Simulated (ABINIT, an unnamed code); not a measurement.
# K2PdC2 (P-3m1): G0W0 with ABINIT, start to end, part 3 of 3

How does a plane-wave GW calculation on K2PdC2 (P-3m1) run from the first input to the gap?

ABINIT 10.8.3; PBEsol and many-body steps on it, plane waves. Known limits of the many-body steps: not at the basis limit; no spin polarisation; d states lean on the start; no spin-orbit coupling; coarse k mesh.

So far. Step 3 (Bands along the symmetry lines): The gap is 1.364 eV, as in the run before at this level. Step 4 (Empty states on the mesh, 3×3×2 mesh, 235 bands): On this mesh the gap is 1.694 eV. The earlier step found 1.364 eV, so this mesh misses an edge.

In doubt: a PseudoDojo file used here is known to give poor structures and forces, which bears on pressures, cells, forces and phonons.

## Step 5: Screening, 3×3×2 mesh, 215 bands, screening to 176.9 eV

The RPA dielectric matrix is built and inverted for each q.

This step: RPA screening on PBEsol, plane waves, norm-conserving pseudopotentials.

File run.abi:

```
acell 3*1.0 Angstrom
rprim 
  5.118184061448 -0.000000000011 0.000000000000
  -2.559092030714 4.432477418464 0.000000000000
  0.000000000000 0.000000000000 5.258137180000
ntypat 3
znucl 19 46 6
natom 5
typat 1 1 2 3 3
xred 
  0.666666666667 0.333333333333 0.720198210000
  0.333333333333 0.666666666667 0.279801790000
  0.000000000000 0.000000000000 0.000000000000
  0.000000000000 0.000000000000 0.620196780000
  0.000000000000 0.000000000000 0.379803220000
pp_dirpath "pseudos"
pseudos "K.upf, Pd.upf, C.upf"
ecut 37
ngkpt 3 3 2
nshiftk 1
shiftk 0 0 0
kptopt 1
chksymbreak 0
istwfk *1
occopt 1
irdwfk 1
optdriver 3
nband 215
ecuteps 6.5
inclvkb 2
awtr 1
symchi 1
indata_prefix "in"
outdata_prefix "out"
tmpdata_prefix "tmp"
```

Started as:

```sh
$ OMP_NUM_THREADS=1 mpirun -n 4 abinit run.abi > log
```

Numbers of over 12 decimals in the logs are rounded to 6 here.

Output:

```text
.Version 10.8.3 of ABINIT. v10.8.2 released Aug 2026.

 Symmetries : space group P-3 m 1 (#164); Bravais hP (primitive hexag.)
[... echo of the input left out ...]
== DATASET  1 ==================================================================
-   mpi_nproc: 4, omp_nthreads: 1 (-1 if OMP is not activated)

--- !DatasetInfo
iteration_state: {dtset: 1, }
dimensions: {natom: 5, nkpt: 6, mband: 215, nsppol: 1, nspinor: 1, nspden: 1, mpw: 8704, }
cutoff_energies: {ecut:  37.0, pawecutdg:  -1.0, }
electrons: {nelect:   4.40000000E+01, charge:   0.00000000E+00, occopt:   1.00000000E+00, tsmear:   1.00000000E-02, }

 SCREENING: Calculation of the susceptibility and dielectric matrices

 Based on a program developped by R.W. Godby, V. Olevano, G. Onida, and L. Reining.
 Incorporated in ABINIT by V. Olevano, G.-M. Rignanese, and M. Torrent.
.Using double precision arithmetic ; gwpc =  8

[... cell and pseudopotentials left out ...]
--------------------------------------------------------------------------------

 ==== K-mesh for the wavefunctions ====
 Number of points in the irreducible wedge :     6
[... list of points left out ...]
 Together with 12 symmetry operations and time-reversal symmetry
 yields    18 points in the full Brillouin Zone.

 ==== Q-mesh for the screening function ====
 Number of points in the irreducible wedge :     6
[... list of points left out ...]
 Together with 12 symmetry operations and time-reversal symmetry
 yields    18 points in the full Brillouin Zone.

 setmesh: FFT mesh size selected  =    36x   36x   40
          total number of points  =        51840

 vcoul_init : cutoff-mode = AUXILIARY_FUNCTION
 q-points for optical limit:   1
     1)      0.000010    0.000020    0.000030

- screening: taking advantage of time-reversal symmetry
- Maximum band index for partially occupied states nbvw = 22
- Remaining bands to be divided among processors   nbcw = 193
- Number of bands treated by each node ~48

 Number of electrons calculated from density =   44.0000; Expected =   44.0000
 average of density, n =  0.054659
 r_s =    1.6346
 omega_plasma =   22.5521 [eV]

 calculating chi0 at frequencies [eV] :
  1    0.000000E+00    0.000000E+00
  2    0.000000E+00    2.255207E+01

--------------------------------------------------------------------------------
  q-point number  1        q = ( 0.000000, 0.000000, 0.000000) [r.l.u.]
--------------------------------------------------------------------------------
[... chi0 elements left out ...]
 For q-point:  0.000010 0.000020 0.000030
  dielectric constant =  10.5322
  dielectric constant without local fields =  12.5754

  Average fulfillment of the sum rule on Im[epsilon] for q-point    1 :     68.35  [%]
[... wings left out ...]
  q-point number  2        q = ( 0.333333, 0.000000, 0.000000) [r.l.u.]
--------------------------------------------------------------------------------
[... chi0 elements left out ...]
  Average fulfillment of the sum rule on Im[epsilon] for q-point    2 :     74.12  [%]

 [... 4 further q-points ...]
```

This step gave:

```
ε∞ with local fields, on this mesh, along the program's q direction : 10.53
the same without local fields                                       : 12.58
plasma frequency                                                    : 22.55 eV
plane waves in the screening matrix                                 : 635
```

Local fields lower ε∞ by 16 %. On a Γ-centred mesh this coarse the value itself is usually too large, while a short band sum pulls it down.

## Step 6: Self-energy, 3×3×2 mesh, 215 bands, screening to 176.9 eV

The self-energy is evaluated for the states that the input lists, and the levels follow from it, in one-shot runs by the linearised quasiparticle equation.

This step: G0W0 on PBEsol, plane waves, norm-conserving pseudopotentials.

run.abi, as its differences from that of step 5:

```diff
@@ -26,8 +26,19 @@
 irdwfk 1
-optdriver 3
+optdriver 4
 nband 215
+gwcalctyp 0
+ecutsigx 37
+symsigma 1
+nkptgw 3
+kptgw 
+  0.0000000000 0.0000000000 0.5000000000
+  0.3333333333 0.0000000000 0.5000000000
+  0.0000000000 0.0000000000 0.0000000000
+bdgw 
+  21 24
+  21 24
+  21 24
 ecuteps 6.5
-inclvkb 2
-awtr 1
-symchi 1
+irdscr 1
+ppmodel 1
 indata_prefix "in"
```

Output:

```text
.Version 10.8.3 of ABINIT. v10.8.2 released Aug 2026.

 Symmetries : space group P-3 m 1 (#164); Bravais hP (primitive hexag.)
[... echo of the input left out ...]
== DATASET  1 ==================================================================
-   mpi_nproc: 4, omp_nthreads: 1 (-1 if OMP is not activated)

--- !DatasetInfo
iteration_state: {dtset: 1, }
dimensions: {natom: 5, nkpt: 6, mband: 215, nsppol: 1, nspinor: 1, nspden: 1, mpw: 8704, }
cutoff_energies: {ecut:  37.0, pawecutdg:  -1.0, }
electrons: {nelect:   4.40000000E+01, charge:   0.00000000E+00, occopt:   1.00000000E+00, tsmear:   1.00000000E-02, }

 SIGMA: Calculation of the GW corrections

 Based on a program developped by R.W. Godby, V. Olevano, G. Onida, and L. Reining.
 Incorporated in ABINIT by V. Olevano, G.-M. Rignanese, and M. Torrent.
.Using double precision arithmetic ; gwpc =  8

[... cell and pseudopotentials left out ...]
--------------------------------------------------------------------------------

 ==== K-mesh for the wavefunctions ====
 Number of points in the irreducible wedge :     6
[... list of points left out ...]
 Together with 12 symmetry operations and time-reversal symmetry
 yields    18 points in the full Brillouin Zone.

 ==== Q-mesh for screening function ====
 Number of points in the irreducible wedge :     6
[... list of points left out ...]
 Together with 12 symmetry operations and time-reversal symmetry
 yields    18 points in the full Brillouin Zone.

 vcoul_init : cutoff-mode = AUXILIARY_FUNCTION
 q-points for optical limit:   1
     1)      0.000010    0.000020    0.000030
 setmesh: FFT mesh size selected  =    45x   45x   60
          total number of points  =       121500

 Number of electrons calculated from density =   44.0000; Expected =   44.0000
 average of density, n =  0.054659
 r_s =    1.6346
 omega_plasma =   22.5521 [eV]

 === KS Band Gaps ===
  >>>> For spin  1
   Minimum direct gap =   1.7136 [eV], located at k-point      :   0.3333  0.0000  0.5000
   Fundamental gap    =   1.6937 [eV], Top of valence bands at :   0.0000  0.0000  0.5000
                                       Bottom of conduction at :   0.3333  0.0000  0.5000
 SIGMA fundamental parameters:
 PLASMON POLE MODEL  1
 number of plane-waves for SigmaX                 8613
 number of plane-waves for SigmaC and W            635
 number of plane-waves for wavefunctions          8613
 number of bands                                   215
 number of independent spin polarizations            1
 number of spinorial components                      1
 number of k-points in IBZ                           6
 number of q-points in IBZ                           6
 number of symmetry operations                      12
 number of k-points in BZ                           18
 number of q-points in BZ                           18
 number of frequencies for dSigma/dE                 9
 frequency step for dSigma/dE [eV]                0.25
 number of omega for Sigma on real axis              0
 max omega for Sigma on real axis  [eV]           0.00
 zcut for avoiding poles [eV]                     0.10

 EPSILON^-1 parameters (SCR file):
 dimension of the eps^-1 matrix on file            635
 dimension of the eps^-1 matrix used               635
 number of plane-waves for wavefunctions          8613
 number of bands                                   215
 number of q-points in IBZ                           6
 number of frequencies                               2
 number of real frequencies                          1
 number of imag frequencies                          1

 matrix elements of self-energy operator (all in [eV])

 Perturbative Calculation

--- !SelfEnergy_ee
iteration_state: {dtset: 1, }
kpoint     : [   0.000,    0.000,    0.500, ]
spin       : 1
KS_gap     :    2.660
QP_gap     :    3.779
Delta_QP_KS:    1.120
data: !SigmaeeData |
     Band     E0 <VxcDFT>   SigX SigC(E0)      Z dSigC/dE  Sig(E)    E-E0       E
       21   3.223 -20.018 -24.052   3.682   0.753  -0.328 -20.283  -0.265   2.958
       22   3.223 -20.018 -24.052   3.682   0.753  -0.328 -20.283  -0.265   2.958
       23   5.883 -10.705  -6.226  -3.405   0.796  -0.257  -9.851   0.855   6.738
       24   5.883 -10.705  -6.226  -3.405   0.796  -0.257  -9.851   0.855   6.738

--- !SelfEnergy_ee
iteration_state: {dtset: 1, }
kpoint     : [   0.333,    0.000,    0.500, ]
spin       : 1
KS_gap     :    1.714
QP_gap     :    2.488
Delta_QP_KS:    0.774
data: !SigmaeeData |
     Band     E0 <VxcDFT>   SigX SigC(E0)      Z dSigC/dE  Sig(E)    E-E0       E
       21   3.181 -20.033 -24.124   3.729   0.754  -0.327 -20.306  -0.273   2.908
       22   3.204 -19.892 -23.909   3.657   0.754  -0.327 -20.163  -0.271   2.932
       23   4.917  -9.738  -6.111  -3.001   0.803  -0.245  -9.235   0.503   5.420
       24   6.027 -10.743  -6.345  -3.404   0.794  -0.260  -9.954   0.788   6.816

--- !SelfEnergy_ee
iteration_state: {dtset: 1, }
kpoint     : [   0.000,    0.000,    0.000, ]
spin       : 1
KS_gap     :    5.247
QP_gap     :    6.084
Delta_QP_KS:    0.836
data: !SigmaeeData |
     Band     E0 <VxcDFT>   SigX SigC(E0)      Z dSigC/dE  Sig(E)    E-E0       E
       21   2.088 -21.547 -27.218   5.168   0.735  -0.361 -21.916  -0.370   1.718
       22   2.088 -21.547 -27.218   5.168   0.735  -0.361 -21.916  -0.370   1.718
       23   7.336 -10.962  -7.114  -3.268   0.806  -0.241 -10.495   0.467   7.802
       24   7.675  -7.427  -3.056  -3.740   0.822  -0.217  -6.909   0.518   8.194

== END DATASET(S) ==============================================================
================================================================================

 -outvars: echo values of variables after computation  --------
           etotal      0.0000000000E+00
            nband         215
             nkpt           6
          spgroup         164
 [... the other variables as echoed above ...]

 Calculation completed.
```

Numbers from this step:

* G0W0 gap on the points computed: 2.462 eV
* starting gap on the mesh: 1.694 eV
* k of the valence top: 0, 0, 0.5
* k of the conduction bottom: 0.3333, 0, 0.5
* Z at the valence top: 0.753
* Z at the conduction bottom: 0.803
* least direct G0W0 gap on the computed points: 2.488 eV

The gap on the mesh goes from 1.69 eV to 2.46 eV, a correction of +0.77 eV. The start differs from the 1.36 eV found before because the two sample other k points.

Limits: finite bands, cutoff and mesh; no spin polarisation; d states lean on the start; no spin-orbit coupling; coarse k mesh. v1 is the top filled band, c1 the lowest empty one. The levels before and after the correction (eV, zero at the valence-band top of each column):

```csv
,conduction bottom,valence top
Kohn-Sham,1.69,0.00
G0W0,2.46,0.00
```

```csv
,level,energy (eV)
Kohn-Sham,(0 0 0.5) v2-v1,0.000
Kohn-Sham,(0 0 0.5) c1-c2,2.660
Kohn-Sham,(0.333 0 0.5) v2,-0.042
Kohn-Sham,(0.333 0 0.5) v1,-0.020
Kohn-Sham,(0.333 0 0.5) c1,1.694
Kohn-Sham,(0.333 0 0.5) c2,2.804
G0W0,(0 0 0.5) v2-v1,0.000
G0W0,(0 0 0.5) c1-c2,3.780
G0W0,(0.333 0 0.5) v2,-0.050
G0W0,(0.333 0 0.5) v1,-0.026
G0W0,(0.333 0 0.5) c1,2.462
G0W0,(0.333 0 0.5) c2,3.858
```

## Step 8: Results

```json
{
 "PBEsol gap": "1.36 eV, indirect (only 26 meV under the direct gap)",
 "G0W0 gap on the mesh": "2.46 eV",
 "G0W0 gap over the zone (rigid shift)": "2.13 eV",
 "GW settings": "3×3×2 mesh, 215 bands, screening to 176.9 eV, Godby-Needs plasmon pole",
 "known limits": "not at the basis limit; no spin polarisation; d states lean on the start; no spin-orbit coupling; coarse k mesh"
}
```

In words: G0W0 moves the gap on the mesh from 1.69 eV to 2.46 eV (+0.77 eV), with Z of 0.75 and 0.80 at the edges. The mesh misses the band edges by 0.33 eV in all; a rigid shift gives 2.13 eV for the zone. Local fields lower the RPA ε∞ on this mesh from 12.58 to 10.53; a Γ-centred mesh this coarse tends to raise both, most where the direct gap is narrow, while a short band sum lowers them. Only 3 of the mesh's irreducible points were corrected, so a valley elsewhere could overtake. Bands and cutoff are finite, so the gap is not at the basis limit. The miss can reach some tenths of an eV and take either sign; the mesh is an error of its own. In the G0W0 run levels were corrected at 3 k points alone, so a gap called «on the mesh» is the least over those, and an edge elsewhere would be missed. A denser mesh or path gives a starting gap of 1.36 eV: the GW mesh misses a band edge, so its gaps are not the fundamental one. The 3×3×2 mesh is coarse for this cell, which bears on the long-range parts of exchange and screening. The runs have no spin polarisation. For a closed low-spin shell that is the natural state; where a d or f shell is open it is a constraint, and the gap is then not the crystal's own. With d states at the gap, one-shot GW leans hard on its start. The many-body steps are scalar-relativistic: spin-orbit coupling is not in them.

[Paths, hosts, dates, memory and timing lines, banners, echoed tables and standing remarks are left out of the program output.]

[Logs are printed without paths, hosts, clocks, repeated set-up lines and the standing remarks that a program may print on its own settings, such as how far it seeks lower states.]

[Runs of the session that timed out or met a known fault of the program may be left out.]

[Hosts, paths, dates, database ids (printed as entryN), source tags and the programs' standing remarks are cut or masked in the printed files.]

[G0W0 gaps are taken among the corrected bands and points alone; a level outside them can change the order at an edge.]

[Where the unnamed code stands beside ABINIT at settings called matched, ABINIT's density can come from a denser mesh and the files from another edition; pairs whose starting gaps differed by over 0.03 eV were left out, so agreement reads better than it is.]
